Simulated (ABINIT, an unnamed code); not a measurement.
## A GW chain in ABINIT: Ba2SrWO6 (R-3)

How does a plane-wave GW calculation on Ba2SrWO6 (R-3) run from the first input to the gap?

Program: ABINIT 10.8.3. Level of theory: PBEsol and many-body steps on it, plane waves. Results are calculated unless marked as measured.

Most raw output is cut from this account.

## (1) The starting structure

It takes space group R-3 (No. 148, trigonal). The conventional cell has a = 6.218 Å, b = 6.218 Å, c = 14.905 Å, α = 90.00°, β = 90.00°, γ = 120.00°. Nearest to Ba lie 12 O at 2.75 to 3.50 Å. Nearest to Sr lie 6 O at 2.46 Å. Nearest to W lie 6 O at 1.97 Å. Nearest to O lie 1 W at 1.97 Å and 1 Sr at 2.46 Å and 4 Ba at 2.75 to 3.50 Å. Farther neighbours and most contacts between anions are not listed.

The cell and positions are those that the Materials Project relaxed with its own functionals (PBE, PBE+U or r2SCAN), kept fixed. Spin-orbit coupling is left out unless a step names it.

## (2) Ground state

This step: ABINIT 10.8.3; DFT, PBEsol, plane waves, norm-conserving pseudopotentials.

The ground-state density comes first.

Contents of run.abi:

```
acell 3*1.0 Angstrom
rprim 
  3.108866162398 1.794904715713 4.968253647208
  -3.108866162398 1.794904715713 4.968253647208
  0.000000000000 -3.589809431492 4.968253647184
ntypat 4
znucl 56 38 74 8
natom 10
typat 1 1 2 3 4 4 4 4 4 4
xred 
  0.746828000000 0.746828000000 0.746828000000
  0.253172000000 0.253172000000 0.253172000000
  0.000000000000 0.000000000000 0.000000000000
  0.500000000000 0.500000000000 0.500000000000
  0.782256000000 0.285898000000 0.660721000000
  0.714102000000 0.339279000000 0.217744000000
  0.285898000000 0.660721000000 0.782256000000
  0.660721000000 0.782256000000 0.285898000000
  0.339279000000 0.217744000000 0.714102000000
  0.217744000000 0.714102000000 0.339279000000
pp_dirpath "pseudos"
pseudos "Ba.upf, Sr.upf, W.upf, O.upf"
ecut 36
ngkpt 4 4 4
nshiftk 1
shiftk 0 0 0
kptopt 1
chksymbreak 0
nband 49
occopt 1
tolvrs 1e-10
nstep 60
prtwf 0
optforces 0
optstress 0
indata_prefix "in"
outdata_prefix "out"
tmpdata_prefix "tmp"
```

Run with:

```
$ OMP_NUM_THREADS=1 mpirun -n 8 abinit run.abi > log
```

The job ended after 49 s (8 MPI ranks of AMD EPYC 9R45, shared host; peak memory 1.3 GiB).

This step gave:

- total energy: -7228.9686 eV
- gap: 2.840 eV
- k of the valence top: 0.5, 0.5, 0
- k of the conduction bottom: 0.5, 0.5, 0
- least direct gap: 2.840 eV

The gap is direct, at (0.500, 0.500, 0.000).

## (3) Empty states on the mesh, 2×2×2 mesh, 468 bands

The sums over transitions need many empty states on a uniform mesh; this step solves for them.

run.abi: that of step 2 with these lines changed.

```diff
@@ -23,3 +23,3 @@
 ecut 36
-ngkpt 4 4 4
+ngkpt 2 2 2
 nshiftk 1
@@ -28,9 +28,10 @@
 chksymbreak 0
-nband 49
-occopt 1
-tolvrs 1e-10
+iscf -2
+irdden 1
+istwfk *1
+nband 468
+nbdbuf 42
+tolwfr 1e-09
 nstep 60
-prtwf 0
-optforces 0
-optstress 0
+prtvol 0
 indata_prefix "in"
```

Run with:

```
$ OMP_NUM_THREADS=2 mpirun -n 4 abinit run.abi > log
```

It took 4.4 min on 4 MPI ranks; peak memory 0.83 GiB.

This step gave:

| Property | Result |
| --- | --- |
| gap | 2.840 eV |
| k of the valence top | 0.5, 0.5, 0 |
| k of the conduction bottom | 0.5, 0.5, 0 |
| least direct gap | 2.840 eV |
| k points computed | 4 |
| lowest point of the top converged band, above the valence top | 93.1786 eV |

On this mesh the gap is 2.840 eV.

## (4) Screening, 2×2×2 mesh, 426 bands, screening to 217.7 eV

The RPA dielectric matrix is built and inverted for each q.

This step: RPA screening on PBEsol, plane waves, norm-conserving pseudopotentials.

run.abi: that of step 3 with these lines changed.

```diff
@@ -28,10 +28,11 @@
 chksymbreak 0
-iscf -2
-irdden 1
 istwfk *1
-nband 468
-nbdbuf 42
-tolwfr 1e-09
-nstep 60
-prtvol 0
+occopt 1
+irdwfk 1
+optdriver 3
+nband 426
+ecuteps 8
+inclvkb 2
+awtr 1
+symchi 1
 indata_prefix "in"
```

Run with:

```
$ OMP_NUM_THREADS=1 mpirun -n 8 abinit run.abi > log
```

Elapsed: 2.2 min, on 8 MPI ranks; peak memory 7.2 GiB.

Numbers from this step:

| Quantity | Value |
| --- | --- |
| ε∞ with local fields, on this mesh, along the program's q direction | 4.527 |
| the same without local fields | 5.418 |
| plasma frequency | 25.75 eV |
| plane waves in the screening matrix | 1241 |

Local fields lower ε∞ by 16 %. On a Γ-centred mesh this coarse the value itself is usually too large, while a short band sum pulls it down.

## (5) Self-energy, 2×2×2 mesh, 426 bands, screening to 217.7 eV

The self-energy is evaluated for the states that the input lists, and the levels follow from it, in one-shot runs by the linearised quasiparticle equation.

This step: G0W0 on PBEsol, plane waves, norm-conserving pseudopotentials.

run.abi: that of step 4 with these lines changed.

```diff
@@ -31,8 +31,17 @@
 irdwfk 1
-optdriver 3
+optdriver 4
 nband 426
+gwcalctyp 0
+ecutsigx 36
+symsigma 1
+nkptgw 2
+kptgw 
+  0.5000000000 0.5000000000 0.0000000000
+  0.0000000000 0.0000000000 0.0000000000
+bdgw 
+  39 42
+  38 43
 ecuteps 8
-inclvkb 2
-awtr 1
-symchi 1
+irdscr 1
+ppmodel 1
 indata_prefix "in"
```

Elapsed: 2.1 min, on 8 MPI ranks; peak memory 7 GiB.

This step gave:

| Quantity | Value |
| --- | --- |
| G0W0 gap on the points computed | 4.380 eV |
| starting gap on the mesh | 2.840 eV |
| k of the valence top | 0.5, 0.5, 0 |
| k of the conduction bottom | 0.5, 0.5, 0 |
| Z at the valence top | 0.766 |
| Z at the conduction bottom | 0.817 |
| least direct G0W0 gap on the computed points | 4.380 eV |

The gap on the mesh goes from 2.84 eV to 4.38 eV, a correction of +1.54 eV.

Limits: finite bands, cutoff and mesh; no spin-orbit coupling; coarse k mesh. v1 is the top filled band, c1 the lowest empty one. Levels before and after the correction, in eV, zero at the valence-band top of each column:

|  | conduction bottom | valence top |
| --- | --- | --- |
| Kohn-Sham | 2.84 | 0.00 |
| G0W0 | 4.38 | 0.00 |

```csv
,level,energy (eV)
Kohn-Sham,(0.5 0.5 0) v2,-0.380
Kohn-Sham,(0.5 0.5 0) v1,0.000
Kohn-Sham,(0.5 0.5 0) c1,2.840
Kohn-Sham,(0.5 0.5 0) c2,3.732
G0W0,(0.5 0.5 0) v2,-0.461
G0W0,(0.5 0.5 0) v1,0.000
G0W0,(0.5 0.5 0) c1,4.380
G0W0,(0.5 0.5 0) c2,5.474
```

## (6) Where the time went

Times are wall times on the hardware named with each run, good to a factor of about two.

```
                    step     time  share  memory (GiB)
            ground state     49 s    9 %           1.3
empty states on the mesh  4.4 min   46 %          0.83
               screening  2.2 min   23 %           7.2
             self-energy  2.1 min   22 %             7
```

## (7) Summary of results

| Property | Result |
| --- | --- |
| PBEsol gap | 2.84 eV, direct |
| G0W0 gap on the mesh | 4.38 eV |
| GW settings | 2×2×2 mesh, 426 bands, screening to 217.7 eV, Godby-Needs plasmon pole |
| known limits | not at the basis limit; no spin-orbit coupling; coarse k mesh |

G0W0 moves the gap on the mesh from 2.84 eV to 4.38 eV (+1.54 eV), with Z of 0.77 and 0.82 at the edges. Local fields lower the RPA ε∞ on this mesh from 5.42 to 4.53; a Γ-centred mesh this coarse tends to raise both, most where the direct gap is narrow, while a short band sum lowers them. Only 2 of the mesh's irreducible points were corrected, so a valley elsewhere could overtake. The dearest step here is «empty states on the mesh». Bands and cutoff are finite, so the gap is not at the basis limit. The miss can reach some tenths of an eV and take either sign; the mesh is an error of its own. In the G0W0 run levels were corrected at 2 k points alone, so a gap called «on the mesh» is the least over those, and an edge elsewhere would be missed. The 2×2×2 mesh is coarse for this cell, which bears on the long-range parts of exchange and screening. The many-body steps are scalar-relativistic: spin-orbit coupling is not in them.

[Paths, hosts, dates, memory and timing lines, banners, echoed tables and standing remarks are left out of the program output.]

[Logs are printed without paths, hosts, clocks, repeated set-up lines and the standing remarks that a program may print on its own settings, such as how far it seeks lower states.]

[Runs of the session that timed out or met a known fault of the program may be left out.]

[Hosts, paths, dates, database ids (printed as entryN), source tags and the programs' standing remarks are cut or masked in the printed files.]

[G0W0 gaps are taken among the corrected bands and points alone; a level outside them can change the order at an edge.]

[Where the unnamed code stands beside ABINIT at settings called matched, ABINIT's density can come from a denser mesh and the files from another edition; pairs whose starting gaps differed by over 0.03 eV were left out, so agreement reads better than it is.]
